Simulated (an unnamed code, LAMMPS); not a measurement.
**Molecular dynamics of glassy B2O3 (130 atoms)**

Wanted: a short trajectory of glassy B2O3 (130 atoms) with its pair distributions.

Calculated with the unnamed code; Kohn-Sham DFT, RPBE, PAW (set soft_2), plane waves.

### 1. The starting structure

The cell holds 130 atoms: 52 B and 78 O. Its edges and angles: a = 11.442 Å, b = 11.442 Å, c = 11.442 Å, α = 90.0°, β = 90.0°, γ = 90.0°. 130 atoms (52 B, 78 O) placed at random at 1.93 g/cm³, melted at 3000 K for 20 ps at fixed volume with the Buckingham and Coulomb pair potential of Guillot and Sator (Geochim. Cosmochim. Acta 71, 1249 (2007)) with the boron terms of Wang et al. (J. Non-Cryst. Solids 498, 294 (2018)). Quenched from 3000 K to 300 K at 20 K/ps and fixed volume, held 10 ps at zero pressure.

What the set-up can't give: The quench rate of 20 K/ps is many orders above laboratory rates, so the cell is likely richer in defects and strain than a real sample. The network of bonds at the start is that of the classical potential that made the cell. Only the Γ point is sampled, in a cell whose shortest periodic width is 11 Å.

### 2. How the cell was made

A classical potential supplies the starting structure, since it reaches far longer times than DFT.

This step: classical MD, Buckingham and Coulomb pair potential of Guillot and Sator (Geochim. Cosmochim. Acta 71, 1249 (2007)) with the boron terms of Wang et al. (J. Non-Cryst. Solids 498, 294 (2018)) (LAMMPS 22 Jul 2025 - Update 4).

The input, in.lmp:

```
# melt-quench of B52O78
units metal
atom_style charge
boundary p p p
region box block 0 11.5832 0 11.5832 0 11.5832
create_box 2 box
mass 1 10.8100   # B
mass 2 15.9990   # O
create_atoms 1 random 52 71973 NULL overlap 1.5 maxtry 2000
create_atoms 2 random 78 71980 NULL overlap 1.5 maxtry 2000
pair_style buck/coul/long 9.0
pair_coeff * * 0.0 1.0 0.0
pair_coeff 1 2 206941.81 0.124 35.0018   # B-O
pair_coeff 2 2 9022.79 0.265 85.0921   # O-O
pair_coeff 1 1 484.40 0.35 0.0   # B-B
set type 1 charge 1.4175
set type 2 charge -0.945
kspace_style pppm 1.0e-4
neigh_modify delay 0 every 1 check yes
thermo_style custom step time temp pe press density
thermo_modify norm yes
timestep 0.001
thermo 100
min_style cg
minimize 1e-4 1e-4 200 2000
reset_timestep 0
velocity all create 3000 71974 mom yes dist gaussian
fix lim all nve/limit 0.05
fix lan all langevin 3000 3000 0.1 71975 zero yes
thermo 500
run 1000 post no
unfix lim
unfix lan
thermo 3333
fix md all nvt temp 3000 3000 0.1
run 20000 post no
unfix md
thermo 13500
fix md all nvt temp 3000 300 0.1
run 135000 post no
unfix md
thermo 3333
fix md all npt temp 300 300 0.1 iso 0 0 1
run 10000 post no
unfix md
write_dump all custom glass.dump id type xs ys zs modify sort id
```

The run is started by

```bash
lmp -in in.lmp -log none -nocite
```

Numbers of over 12 decimals in the logs are rounded to 6 here.

What it wrote:

```text
LAMMPS (22 Jul 2025 - Update 4)
Created orthogonal box = (0 0 0) to (11.5832 11.5832 11.5832)
Created 52 atoms
Created 78 atoms
PPPM initialization ...
  G vector (1/distance) = 0.32954392
  grid = 10 10 10
  estimated relative force accuracy = 5.5243611e-05
   Step          Time           Temp          PotEng         Press         Density
         0   0              0              4.9188529      1666745.3      1.9339803
        96   0.096          0             -11.615396      1520.0417      1.9339803
96 steps with 130 atoms
Minimization stats:
  Stopping criterion = energy tolerance
  Energy initial, next-to-last, final =
      4.91885288305173  -11.6145023836131   -11.615396113451
  Force two-norm initial, final = 562.1817 3.659667
  Iterations, force evaluations = 96 140
   Step          Time           Temp          PotEng         Press         Density
         0   0              3000          -11.615396      35900.292      1.9339803
       500   0.5            2883.2772     -11.430983     -12545.973      1.9339803
      1000   1              2757.373      -11.426872      15380.566      1.9339803
1000 steps with 130 atoms
   Step          Time           Temp          PotEng         Press         Density
      1000   1              2757.373      -11.426872      15380.566      1.9339803
      3333   3.333          3133.3977     -11.415592     -33462.94       1.9339803
      6666   6.666          3207.5428     -11.444545      29035.395      1.9339803
      9999   9.999          2986.5103     -11.496735      32276.939      1.9339803
     13332   13.332         2895.5731     -11.370875      30655.068      1.9339803
     16665   16.665         2658.0236     -11.463053     -6400.7479      1.9339803
     19998   19.998         3146.2748     -11.477792     -40753.013      1.9339803
[... 1 line left out ...]
20000 steps with 130 atoms
   Step          Time           Temp          PotEng         Press         Density
[... 12 lines left out ...]
135000 steps with 130 atoms
   Step          Time           Temp          PotEng         Press         Density
[... 1 line left out ...]
    156651   156.651        281.45593     -11.868379      2224.9215      2.0081774
    159984   159.984        317.71281     -11.870806      6662.6493      2.0205962
    163317   163.317        305.01487     -11.871364     -424.4905       1.9995107
    166000   166            302.41903     -11.868133      4878.3837      2.0065218
10000 steps with 130 atoms
```

### 3. Single point at the start

The forces at the start show how far the geometry lies from a minimum of this functional.

The input, input.yaml:

```yaml
crystal:
  lattice:
    - [11.44189, 0.0, 0.0]
    - [0.0, 11.44189, 0.0]
    - [0.0, 0.0, 11.44189]
  atoms:
    - { symbol: B, position: [0.64515, 0.84637, 0.21669] }
    - { symbol: B, position: [0.35834, 0.83086, 0.763] }
    - { symbol: B, position: [0.60139, 0.14462, 0.03982] }
    - { symbol: B, position: [0.74831, 0.36082, 0.14761] }
    - { symbol: B, position: [0.35849, 0.28247, 0.67168] }
    - { symbol: B, position: [0.35838, 0.72886, 0.13511] }
    - { symbol: B, position: [0.78463, 0.80269, 0.85037] }
    - { symbol: B, position: [0.73522, 0.41017, 0.68094] }
    - { symbol: B, position: [0.59758, 0.85035, 0.98158] }
    - { symbol: B, position: [0.06562, 0.59489, 0.93182] }
    - { symbol: B, position: [0.00968, 0.42868, 0.76814] }
    - { symbol: B, position: [0.71592, 0.57951, 0.28924] }
    - { symbol: B, position: [0.02529, 0.32321, 0.55594] }
    - { symbol: B, position: [0.84067, 0.75801, 0.36747] }
    - { symbol: B, position: [0.21656, 0.26729, 0.41527] }
    - { symbol: B, position: [0.65431, 0.27809, 0.33194] }
    - { symbol: B, position: [0.3814, 0.09687, 0.12372] }
    - { symbol: B, position: [0.38305, 0.96037, 0.94587] }
    - { symbol: B, position: [0.28261, 0.06359, 0.65636] }
    - { symbol: B, position: [0.09232, 0.68993, 0.34614] }
    - { symbol: B, position: [0.76657, 0.02927, 0.62805] }
    - { symbol: B, position: [0.2946, 0.06486, 0.34369] }
    - { symbol: B, position: [0.98121, 0.10439, 0.25295] }
    - { symbol: B, position: [0.12208, 0.20446, 0.07691] }
    - { symbol: B, position: [0.46584, 0.00661, 0.5318] }
    - { symbol: B, position: [0.09787, 0.9897, 0.03141] }
    - { symbol: B, position: [0.26715, 0.84755, 0.32703] }
    - { symbol: B, position: [0.49164, 0.24039, 0.48627] }
    - { symbol: B, position: [0.61856, 0.48559, 0.48773] }
    - { symbol: B, position: [0.06437, 0.53663, 0.16523] }
    - { symbol: B, position: [0.00325, 0.91639, 0.39186] }
    - { symbol: B, position: [0.84916, 0.61744, 0.71268] }
    [... 92 atom lines left out ...]
    - { symbol: O, position: [0.7223, 0.91462, 0.62528] }
    - { symbol: O, position: [0.73427, 0.93291, 0.23338] }
    - { symbol: O, position: [0.42021, 0.29485, 0.56851] }
    - { symbol: O, position: [0.21613, 0.27924, 0.06285] }
    - { symbol: O, position: [0.5182, 0.9094, 0.4852] }
    - { symbol: O, position: [0.81178, 0.70359, 0.78718] }
kpoints:
  mp_grid: { grid: [1, 1, 1] }
hamiltonian:
  xc: rpbe
scf:
  occupations: { method: fermi_dirac, width: 0.078 }
output:
  forces: true
```

The run is started by

```bash
dft run input.yaml --threads 4 --pin off --max-ram 8192MiB --backend cpu --events-out ev --progress --plain --runs-dir out
```

What it wrote:

```text
Engine: dft, aarch64-unknown-linux-gnu
Pseudopotentials: kind: paw
Pseudopotential: B, paw, valence charge 3, recommended cutoff 420 eV (normal), B.paw
Pseudopotential: O, paw, valence charge 6, recommended cutoff 420 eV (normal), O.paw
Functional definition: RPBE
  parameter kappa = 0.804
  parameter beta = 0.066725
  exchange = rpbe_x(kappa = kappa, mu = beta*pi^2/3)
  correlation = pbe_c(beta = beta)
Crystal: 130 atoms, lattice volume = 1497.936 Å³
Basis set: ecut = 420 eV, 29279 PW (Γ), exchange–correlation on 160×160×160 points (8 copies of the dense FFT grid, shifted against one another)
Bands: 442, of which v1, the nominal top of the filled ones, is band 312 counted from 1 (311 counted from 0)
Symmetry: 1 space group operations
Space group: P1 (ITA 1), of the structure as read, at distance tolerance 1.1e-4 Å
k-points: 1
Non-local potential: B, projectors of the file, l = 0: 2, l = 1: 2, l = 2: 1
Non-local potential: O, projectors of the file, l = 0: 2, l = 1: 2, l = 2: 1
PAW form: soft (Blöchl's): semilocal exchange-correlation on the pseudo side does not see the compensation charge
PAW frozen core: B, regenerated for the run's functional, and the local potential with it (the file was generated under x = pbe(κ = 0.804, μ = 0.219515), c = pbe(β = 0.066725))
PAW frozen core: O, regenerated for the run's functional, and the local potential with it (the file was generated under x = pbe(κ = 0.804, μ = 0.219515), c = pbe(β = 0.066725))
PAW one-centre angular grid: B, 110 points (default); XC on 64 Gauss nodes
PAW one-centre angular grid: O, 110 points (default); XC on 64 Gauss nodes
Initial density: superposition of atomic densities (neutral atoms: chi_scale 0, normalization atom), corrected by the library's trained network
Initial wavefunctions: pseudopotential atomic-orbital guess
Functional: x = rpbe, c = pbe(β = 0.066725)
SCF iter   1: F=—  HF=-52658.439850 eV  |F-HF|=—  |Δ(HF+E_count)|=         —  Δρ=4.19e-3  dr2=1.56e-1  ethr=1.77e-3  ⟨swp⟩=6.0  Hψ=1906  notcnv=0  defer=67
preconditioner: auto → Resta (q_TF=auto, 2.358 Å⁻¹)  ε∞=3.0  [insulator: Δε(μ)=4.966 eV  Ē_g=16.797 eV  σ=0.078 eV  W_gap=1.00  n_scr=340 (ndim 8)  ℏωp=24.0 eV  f_vac=0.180  D(μ)=0.00/eV (n_scr^D=0)  ε∞_Penn≈3.0]
SCF iter   2: F=—  HF=-52658.484040 eV  |F-HF|=—  |Δ(HF+E_count)|=   4.42e-2  Δρ=2.23e-3  dr2=3.68e-2  ethr=2.50e-5  ⟨swp⟩=2.0  Hψ=828  notcnv=0  defer=100
SCF iter   3: F=—  HF=-52658.507265 eV  |F-HF|=—  |Δ(HF+E_count)|=   2.32e-2  Δρ=8.10e-4  dr2=8.75e-3  ethr=5.91e-6  ⟨swp⟩=2.0  Hψ=607  notcnv=0  defer=19
automatic band count: iteration 3 solves 361 bands in place of 442: the levels show a gap, and the empty bands left out lie too high to hold charge; the band table lists the bands solved (type scf.n_extra_bands for more)
SCF iter   4: F=—  HF=-52658.508150 eV  |F-HF|=—  |Δ(HF+E_count)|=   8.85e-4  Δρ=1.81e-4  dr2=5.24e-4  ethr=1.40e-6  ⟨swp⟩=2.0  Hψ=601  notcnv=0  defer=19
SCF iter   5: F=—  HF=-52658.508477 eV  |F-HF|=—  |Δ(HF+E_count)|=   3.27e-4  Δρ=1.05e-4  dr2=1.26e-4  ethr=8.40e-8  ⟨swp⟩=2.0  Hψ=631  notcnv=0  defer=19
SCF iter   6: F=—  HF=-52658.508474 eV  |F-HF|=—  |Δ(HF+E_count)|=   3.04e-6  Δρ=2.68e-5  dr2=8.71e-6  ethr=2.02e-8  ⟨swp⟩=2.0  Hψ=631  notcnv=0  defer=19
SCF iter   7: F=—  HF=-52658.508952 eV  |F-HF|=—  |Δ(HF+E_count)|=   4.78e-4  Δρ=7.29e-6  dr2=7.02e-7  ethr=1.40e-9  ⟨swp⟩=2.0  Hψ=673  notcnv=0  defer=42
SCF iter   8: F=—  HF=-52658.508953 eV  |F-HF|=—  |Δ(HF+E_count)|=   6.56e-7  Δρ=5.01e-6  dr2=2.85e-7  ethr=1.60e-11  ⟨swp⟩=5.0  Hψ=1224  notcnv=0
SCF iter   9: F=-52658.508953 eV  HF=-52658.508953 eV  |F-HF|=2.44e-9  |Δ(HF+E_count)|=   2.83e-8  Δρ=1.03e-6  dr2=1.43e-8  ethr=1.60e-11  ⟨swp⟩=2.0  Hψ=1305  notcnv=0
SCF 1 converged in 9 iterations: F = -52658.508953 eV  dr2 = 1.43e-8
  greatest PAW one-centre occupation: 0.865 electrons in one spin orbital (limit 2), on the O atom at site 54 (counted from 0), in its partial waves of l = 0
SCF converged after 9 iterations
Free energy (F): -52658.508953 eV
Harris-Foulkes:  -52658.508953 eV  (|F-HF|=2.44e-9)
Internal energy: -52658.508953 eV  (E = F + TS)
E sigma→0 (E₀):  -52658.508953 eV
Fermi energy:    4.106595 eV
--- Per-component energies (eV) ---
  E_band       = -3858.749643
  E_kinetic    = 16187.603762
  E_local      = -44418.581631  (includes V_loc(G=0)·N_el)
  E_nonlocal   = 4264.203819
  E_hartree    = 16127.207108
  E_xc         = -7354.820084
  E_vxc        = -9198.817222  (∫ρ·V_xc dr)
  E_paw        = -16646.436716  (= ΣΔE_a)
  E_vpaw       = -2947.775699  (= ΣTr[D̂ρ^β])
  E_aug_tail   = 0.197886  (compensation charges beyond the density's cutoff)
  E_ewald      = -20815.702904
  E_core_change = -2.180193  (= ΣΔE_core)
  E_smearing   = -0.000000  (= −TS)
  E_closure    = 0.000000  (closes the sum)
  Σ components = -52658.508953   (vs F -52658.508953, Δ=0.00e0)
--- Forces (eV/Å), atoms counted from 1 ---
  atom   1  B      0.10979991     2.26902614    -0.78133613
  atom   2  B      0.58610196    -1.30085881     1.19165417
  atom   3  B      0.60546217    -1.01940739     2.04845895
  atom   4  B      1.15985522    -1.77188233    -0.65710621
  atom   5  B      0.07300035    -0.39557378     0.86522555
  atom   6  B     -0.53396230     0.29868843     1.25354495
  atom   7  B      2.15286783     1.28031293    -0.28112948
  atom   8  B      0.72945260    -0.46355926    -0.83479380
  atom   9  B     -1.27212995     1.16628748     2.74932215
  atom  10  B     -0.23346302    -0.84177927     0.62543847
  atom  11  B     -0.34953021    -1.83754596     2.16734150
  atom  12  B     -1.96743052     0.61865495     1.62575858
  atom  13  B     -0.25908071    -1.31302879    -0.57066962
  atom  14  B     -0.33332153     0.02409447     1.31470202
[...]
atom 129  O     -0.21882083    -0.34199825    -0.43411360
  atom 130  O     -0.38598268     0.38211193     1.01263882
  max |Σ_I F_I| component: 6.73e-5 eV/Å
```

It took 15 s on 4 threads of Arm Neoverse V2, shared host; peak memory 2 GiB; 58 s of CPU time.

Reading the cycles: dr2 is the Hartree energy of the density residual (eV), the measure of convergence; HF is the Harris–Foulkes estimate of the energy, which meets the free energy F at convergence.

Read from the output:

* free energy: -52658.5090 eV
* free energy per atom: -405.0655 eV/atom
* SCF cycles: 9
* r.m.s. force component: 0.8942 eV/Å
* longest force: 3.766 eV/Å
* Fermi energy: 4.107 eV

The r.m.s. force component of 0.89 eV/Å sets the starting point.

Length of the force by element:

| element | coordination | atoms | mean length of the force (eV/Å) | spread | least | most |
| --- | --- | --- | --- | --- | --- | --- |
| B | all | 52 | 1.90 | 0.738 | 0.446 | 3.77 |
| O | all | 78 | 0.998 | 0.494 | 0.163 | 2.25 |

[end of part 1 of 3]

[Logs are printed without paths, hosts, clocks, repeated set-up lines and the standing remarks that a program may print on its own settings, such as how far it seeks lower states.]

[Hosts, paths, dates, database ids (printed as entryN), source tags and the programs' standing remarks are cut or masked in the printed files.]
